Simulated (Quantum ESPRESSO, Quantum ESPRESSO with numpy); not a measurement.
# What limits the mobility in LiBr

Aim: how strongly do carriers in LiBr couple to the lattice, and what mobility can be expected?

Main program and level: Quantum ESPRESSO 7.5; DFT LDA, scalar-relativistic, plane waves, PseudoDojo norm-conserving pseudopotentials.

This is a report of a sequence of runs, with most program output left out.

## 1. The starting structure

The structure is cubic, space group Fm-3m (No. 225). Conventional cell: a = 5.501 Å, b = 5.501 Å, c = 5.501 Å, α = 90.00°, β = 90.00°, γ = 90.00°. Nearest to Li lie 6 Br at 2.75 Å. Nearest to Br lie 6 Li at 2.75 Å. Farther neighbours and most contacts between anions are not listed.

## 2. Ground state

The self-consistent density of the unstrained cell, on which its band runs build.

scf.in

```
 &control
    calculation='scf',
    prefix='x',
    outdir='./tmp',
    pseudo_dir='./pseudo',
    tprnfor=.true.,
    tstress=.true.,
 /
 &system
    ibrav=0,
    nat=2,
    ntyp=2,
    ecutwfc=74.0,
    occupations='fixed',
    nbnd=7,
 /
 &electrons
    conv_thr=1.0d-12,
    mixing_beta=0.7,
    electron_maxstep=100,
 /
ATOMIC_SPECIES
 Li      6.9400  Li.upf
 Br     79.9040  Br.upf
CELL_PARAMETERS angstrom
     0.000000000    2.750650000    2.750650000
     2.750650000    0.000000000    2.750650000
     2.750650000    2.750650000    0.000000000
ATOMIC_POSITIONS crystal
 Li     0.000000000   0.000000000   0.000000000
 Br     0.500000000   0.500000000   0.500000000
K_POINTS automatic
 8 8 8 0 0 0
```

Command:

```
OMP_NUM_THREADS=1 mpirun -n 4 pw.x -nk 4 -in scf.in > scf.out
```

Run time: 5 s. Hardware: 4 MPI ranks of Intel Xeon Platinum 8259CL at 2.50GHz (Skylake/Cascade Lake), shared host; peak memory 0.08 GiB; 19 s of CPU time.

Numbers from this step:

```
free energy                  : -626.2563 eV
energy per atom              : -313.1281 eV
volume per atom              : 20.81 Å³
pressure                     : -2.813 GPa
gap on the ground-state mesh : 4.644 eV
```

At this level the gap is 4.64 eV on the k-mesh of the self-consistent run, which can miss the band edges.

## 3. Curvature at the band edges

Central differences along 13 directions give the curvature at each extremum. Two step lengths are used, which the caption names.

bands.in

```
 &control
  verbosity = 'high'
    calculation='bands',
    prefix='x',
    outdir='./tmp',
    pseudo_dir='./pseudo',
 /
 &system
  nbnd = 13
    ibrav=0,
    nat=2,
    ntyp=2,
    ecutwfc=74.0,
    occupations='fixed',
 /
 &electrons
  diago_full_acc = .true.
  diago_thr_init = 1.0d-9
    conv_thr=1.0d-12,
    mixing_beta=0.7,
    electron_maxstep=100,
 /
ATOMIC_SPECIES
 Li      6.9400  Li.upf
 Br     79.9040  Br.upf
CELL_PARAMETERS angstrom
     0.000000000    2.750650000    2.750650000
     2.750650000    0.000000000    2.750650000
     2.750650000    2.750650000    0.000000000
ATOMIC_POSITIONS crystal
 Li     0.000000000   0.000000000   0.000000000
 Br     0.500000000   0.500000000   0.500000000
K_POINTS crystal
 159
   0.000000000  0.000000000  0.000000000 1
   0.000000000  0.003502236  0.003502236 1
   0.003502236  0.000000000  0.003502236 1
   0.003502236  0.003502236  0.000000000 1
   0.002476455  0.002476455  0.004952910 1
  -0.002476455  0.002476455  0.000000000 1
   0.002476455  0.004952910  0.002476455 1
  -0.002476455  0.000000000  0.002476455 1
      [... 151 more points cut here ...]
```

Command:

```
OMP_NUM_THREADS=1 mpirun -n 4 pw.x -nk 4 -in bands.in > bands.out
```

The job ended after 26 s (4 MPI ranks; peak memory 0.09 GiB).

Numbers from this step:

* gap: 4.637 eV
* least direct gap at the extrema: 4.644 eV

Principal masses from central differences at 0.008 and 0.03 1/Å; none where several bands meet, where no mass tensor could be fitted or where the gap at the point is too small for a parabola; 0.04 and 0.08 1/Å away from Γ, extrapolated to zero step, since the plane-wave count jumps with k. Band extrema:

```csv
band,point,k1,k2,k3,valleys in the zone,degeneracy,E - E_VBM (eV),direct gap there (eV),m1 (m_e),m2 (m_e),m3 (m_e),DOS mass of one valley (m_e),conductivity mass (m_e),non-parabolicity (1/eV)
conduction,Γ,0,0,0,1,1,4.637,4.644,0.337,0.337,0.337,0.337,0.337,-
conduction,L,0,0,0.5,4,1,5.348,5.617,0.276,0.276,1.4,0.474,0.376,-
valence,Γ-K 0.22,0,0.0833,-0.0833,12,1,0,5.29,0.464,1.69,10.1,2,1.05,-
```

The refined gap is 4.637 eV, 7 meV under the value on the ground-state mesh, which misses an extremum.

## 4. Deformation potentials

Levels of different cells share no zero. Differences between bands need none; single edges are taken against the potential at the nuclei and a deep semicore band.

This step: DFT LDA, scalar-relativistic, plane waves, PseudoDojo norm-conserving pseudopotentials (Quantum ESPRESSO with numpy post-processing).

This step gave:

```
bulk modulus                            : 20.2 GPa
conduction volume potential             : -2.905 eV, from the deepest semicore band
valence volume potential                : 1.396 eV, from the deepest semicore band
C11                                     : 34.4 GPa
C12                                     : 13.1 GPa
C44                                     : 18.1 GPa
effective acoustic potentials           : 2.91 eV, electrons, as the scattering model takes them: the volume part, with a shear part where a uniaxial potential or b and d were obtained; below cubic symmetry the r.m.s. over the strain directions that were run, each counted once
volume deformation potential of the gap : -4.302 eV, dE_gap/dlnV
pressure coefficient of the gap         : 212.4 meV/GPa
```

Central differences at +-0.01; hydro per unit volume strain; trig: xy = yz = xz; mean over a degenerate set; potential at the nuclei: smooth potential under a Gaussian of 0.2 Å, mean over atoms; neither reference gives absolute potentials. Deformation, by row:

```csv
strain,band,point,kx (Å⁻¹),ky (Å⁻¹),kz (Å⁻¹),"dE/d(strain), from the electrostatic potential at the nuclei (eV)",the same from the deepest semicore band (eV),lowest branch less the mean (eV),highest branch less the mean (eV)
hydro,conduction,Γ,0,0,0,-4.114,-2.905,-,-
hydro,valence,Γ-K 0.22,0,0.19,-0.19,0.187,1.396,-,-
zz,conduction,Γ,0,0,0,-4.109,-2.901,-,-
zz,valence,Γ-K 0.22,0,0.19,-0.19,0.485,1.692,-,-
zz,valence,Γ-K 0.22,0.19,-0.19,0,-0.401,0.807,-,-
trig,conduction,Γ,0,0,0,-0.029,-0.028,-,-
trig,valence,Γ-K 0.22,0,0.19,-0.19,-4.933,-4.932,-,-
trig,valence,Γ-K 0.22,-0.19,0,-0.19,5.82,5.822,-,-
```

One per cent more volume, by uniform scaling, moves the gap of 4.64 eV by -43 meV.

## 5. Linear response at Γ

Polar scattering is set by the two dielectric constants and the longitudinal optical modes, which linear response at the zone centre gives.

This step: DFT LDA, scalar-relativistic, plane waves, PseudoDojo norm-conserving pseudopotentials (Quantum ESPRESSO 7.5).

ph.in

```
phonons
 &inputph
    prefix='x',
    outdir='./tmp',
    fildyn='g.dyn',
    tr2_ph=1.0d-16,
    epsil=.true.,
 /
0.000000000 0.000000000 0.000000000
```

scf.in is that of step 2.

Command:

```
OMP_NUM_THREADS=1 mpirun -n 4 ph.x -nk 4 -in ph.in > ph.out
```

Wall time 61 s (4 MPI ranks); peak memory 0.4 GiB.

This step gave:

```yaml
gamma_frequencies: 4.55, 4.55, 4.55, 128.0, 128.0, 128.0 cm⁻¹ (negative: imaginary), no sum rule, no LO-TO term
gamma_symmetry: T_1u G_15 G_4- I, T_1u G_15 G_4- I, T_1u G_15 G_4- I, T_1u G_15 G_4- I, T_1u G_15 G_4- I, T_1u G_15 G_4- I
```

ε∞:

```
3.50 0.00 0.00
0.00 3.50 0.00
0.00 0.00 3.50
```

Born charge (rows field, columns displacement), before the sum rule (e), principal values of the symmetric part by kind of site:

```csv
atom,atoms with these values,low,middle,high,mean
Li1,1,1.24,1.24,1.24,1.24
Br2,1,-1.24,-1.24,-1.24,-1.24
```

In full for Br2:

```
-1.24  0.00  0.00
 0.00 -1.24  0.00
 0.00  0.00 -1.24
```

Normalised displacements of the dynamical-matrix file; no sum rule. Modes at Γ, with each element's share of the kinetic energy:

```csv
mode,frequency (cm⁻¹),symmetry,Li %,Br %
1,4.5,T_1u G_15 G_4- I,8,92
2,4.5,T_1u G_15 G_4- I,8,92
3,4.5,T_1u G_15 G_4- I,8,92
4,128.0,T_1u G_15 G_4- I,92,8
5,128.0,T_1u G_15 G_4- I,92,8
6,128.0,T_1u G_15 G_4- I,92,8
```

Displacements in mode 6 (128.0 cm⁻¹), the largest set to 1:
```
Li1 -0.04  1.00 -0.71
Br2  0.00 -0.09  0.06
```

The ε∞ is isotropic, 3.50. Mean Born charge (rows field, columns displacement), before the sum rule: Li1 1.24, Br2 -1.24 e.

## 6. Modes, infrared intensities and the static constant

The dynamical matrix is diagonalised with the sum rule, and the modes' dipoles give the ionic part of the static constant.

dynmat.in

```
 &input
    fildyn='g.dyn',
    asr='simple',
    fileig='dynmat.eig',
    lperm=.true.,
 /
```

Command:

```
dynmat.x -in dynmat.in > dynmat.out
```

Run time: 0.6 s. Hardware: 1 thread; peak memory 0.4 GiB.

Numbers from this step:

- frequencies: 0, 0, 0, 127.3, 127.3, 127.3 cm⁻¹

Unit eigenvectors of the mass-weighted matrix after the sum rule; no LO-TO term. Modes at Γ, with each element's share of the kinetic energy:

```csv
mode,frequency (cm⁻¹),symmetry,Li %,Br %
1,0.0,T_1u G_15 G_4- I,8,92
2,0.0,T_1u G_15 G_4- I,8,92
3,0.0,T_1u G_15 G_4- I,8,92
4,127.3,T_1u G_15 G_4- I,92,8
5,127.3,T_1u G_15 G_4- I,92,8
6,127.3,T_1u G_15 G_4- I,92,8
```

Each mode apart, no LO-TO term. Lines of the infrared spectrum (strongest = 100):

```csv
position (cm⁻¹),lines merged,label,"IR intensity, relative"
127,3,T_1u G_15 G_4- I,100
```

ε₀ (ions relaxed, fixed cell):

```
21.03  0.00  0.00
 0.00 21.03  0.00
 0.00  0.00 21.03
```

The highest mode in this list at Γ, 127.3 cm⁻¹, is mostly motion of Li (92 % of the kinetic energy). The infrared spectrum is led by the line at 127 cm⁻¹ (T_1u G_15 G_4- I).

## 7. Zone-centre modes with the field of longitudinal waves

dynmat.in

```
 &input
    fildyn='g.dyn',
    asr='simple',
    fileig='dynmat.eig',
    q(1)=1.0,
    q(2)=0.0,
    q(3)=0.0,
 /
```

Command:

```
dynmat.x -in dynmat.in > dynmat.out
```

Wall time 0.6 s (1 thread); peak memory 0.4 GiB.

This step gave:

| Quantity | Value |
| --- | --- |
| frequencies | 0, 0, 0, 127.3, 127.3, 312.0 cm⁻¹ |

## 8. Polaron and mobility models

The masses and dielectric data now enter closed formulas: Feynman's polaron for polar coupling, and, with the potentials and the stiffness, relaxation times for acoustic, polar and impurity scattering.

This step: DFT LDA, scalar-relativistic, plane waves, PseudoDojo norm-conserving pseudopotentials (Quantum ESPRESSO with numpy post-processing).

This step gave:

```
electron hydrogenic level : 10.4 meV, effective-mass donor or acceptor, conductivity mass and static constant
electron bohr radius      : 33 Å
hole hydrogenic level     : 32.4 meV, effective-mass donor or acceptor, conductivity mass and static constant
hole bohr radius          : 10.6 Å
Wannier exciton binding   : 283, 7.85 meV, with eps_inf and with eps_static
```

Parabolic valleys; elastic rates added, polar scattering with in-scattering (Rode's ladder). Electrons at 300 K, model:

```csv
n = N_ionised (cm^-3),mobility (cm²/Vs),|S| (uV/K),conductivity (S/cm),power factor (uW/cm K²)
1.00e15,55.3,908,0.00886,0.0073
1.00e16,55.2,709,0.0885,0.0445
1.00e17,54.5,512,0.873,0.229
1.00e18,51,320,8.17,0.836
1.00e19,44.1,155,70.7,1.71
1.00e20,63.4,46,1020,2.15
```

Isotropic Froehlich model, one effective LO mode; binding, v, w, mass and radius near 0 K, while the mobility takes v and w at 300 K. Polarons, by row:

```csv
carrier,Froehlich alpha,alpha hw (meV),Feynman binding energy (meV),v,w,model mass v²/w² (band masses),radius (Å),Hellwarth mobility at 300 K (cm²/Vs)
electron,2.59,100,104,3.3,2.57,1.64,26.1,24.7
hole,6.3,244,277,5,1.73,8.33,5.8,1.09
```

300 K, model. The mobility, electron, mobility by carriers:

```csv
carriers (cm^-3),"mobility, electron, mobility (cm²/Vs)"
1.0e15,55.3
1.0e16,55.2
1.0e17,54.5
1.0e18,51
1.0e19,44.1
1.0e20,63.4
```

Models at n = N_ionised = 1e16 cm^-3; no intervalley or optical deformation scattering. Electron mobility against temperature; values in cm²/Vs:

```csv
temperature (K),Hellwarth polaron,acoustic,polar optical,impurity,total
100,242,23000,1730,42300,1460
150,73.5,12500,337,68300,321
200,41.9,8130,139,96800,136
300,24.7,4430,56.1,1.6e5,55.2
400,19.2,2880,36.2,2.3e5,35.7
500,16.5,2060,28.3,3.1e5,27.8
700,13.7,1240,21.5,4.7e5,21.1
```

Models at n = N_ionised = 1e16 cm^-3; no intervalley or optical deformation scattering. Table of hole mobility, Hellwarth polaron by temperature:

```csv
temperature (K),"hole mobility, Hellwarth polaron (cm²/Vs)"
100,13.5
150,3.64
200,1.9
300,1.09
400,0.918
500,0.863
700,0.831
```

Formulas: α = (e²/4πε₀ħ)(1/ε∞ − 1/ε₀)√(m/2ħω) with the density-of-states mass of one valley; Feynman's variational v and w at temperature (Ōsaka), with Hellwarth's mobility on the conductivity mass; acoustic rate ∝ D² kT g(E)/C; Brooks–Herring impurities; elastic rates added at each energy, and the polar term solved with its in-scattering on Rode's ladder of energies E ± ħω; hydrogenic level 13.6 eV · m/ε₀² on the conductivity mass.

The models took:

| Item | Value |
| --- | --- |
| masses from | DFT LDA, scalar-relativistic, plane waves, PseudoDojo norm-conserving pseudopotentials  |
| coupling from | DFT LDA, scalar-relativistic, plane waves, PseudoDojo norm-conserving pseudopotentials  |
| ε∞ | 3.504  |
| ε static | 21.03  |
| LO energy | 38.68 meV, effective (Hellwarth-Biaggio B) |
| longitudinal modulus | 40.3 GPa |
| potential reference | deepest semicore band  |
| electron DOS mass | 0.337 m_e, one valley and band |
| electron conductivity mass | 0.337 m_e |
| electron valleys or bands | 1  |
| electron deformation potential | 2.91 eV (0.5 at least) |
| hole DOS mass | 2 m_e, one valley and band |
| hole conductivity mass | 1.05 m_e |
| hole valleys or bands | 12  |

## 9. Results

| Item | Value |
| --- | --- |
| electron polaron | α = 2.59, binding 104 meV, Hellwarth mobility (polar modes) 24.7 cm²/Vs at 300 K |
| hole polaron | α = 6.3, binding 277 meV, Hellwarth mobility (polar modes) 1.09 cm²/Vs at 300 K |
| electron mobility, model, 300 K, 1e17 cm⁻³ | 54.5 cm²/Vs |
| electron hydrogenic level | 10.4 meV, effective-mass donor or acceptor, conductivity mass and static constant |
| electron bohr radius | 33 Å |
| hole hydrogenic level | 32.4 meV, effective-mass donor or acceptor, conductivity mass and static constant |
| hole bohr radius | 10.6 Å |
| Wannier exciton binding | 283, 7.85 meV, with eps_inf and with eps_static |

What this shows: The electron couples with intermediate strength, and forms a large polaron of raised mass. The hole couples strongly (α over 6): the continuum model fails near the lattice spacing, and a small polaron is likely. No relaxation-time mobility is given for the hole: its polar coupling is too strong for a scattering picture. The continuum model cannot tell whether a carrier traps itself on a few atoms, as holes do in many halides and oxides. Two models stand side by side: the polaron model dresses the carrier and counts polar modes alone, while the relaxation-time model keeps the bare mass and adds acoustic and impurity scattering, so their mobilities need not agree. Hellwarth's formula also reads low where kT is well under the phonon energy, by about 3kT/2ħω. For electrons at 300 K and 1e16 cm⁻³ the polar optical scattering limits the model's mobility. These are closed-form models on parabolic, isotropic bands, good for trends. They leave out intervalley, optical deformation and piezoelectric scattering, so where polar coupling is weak the mobilities can be several times too high, for holes up to ten times. Semilocal functionals usually give gaps that are too small, and light masses that are too light along with them. Spin–orbit coupling is left out, which can shift and split bands of the heavier elements.

[Launcher and loader lines and one remark on files are left out of these logs.]

[Logs are printed without paths, hosts, clocks, repeated set-up lines and the standing remarks that a program may print on its own settings, such as how far it seeks lower states.]

[Hosts, paths, dates, database ids (printed as entryN), source tags and the programs' standing remarks are cut or masked in the printed files.]
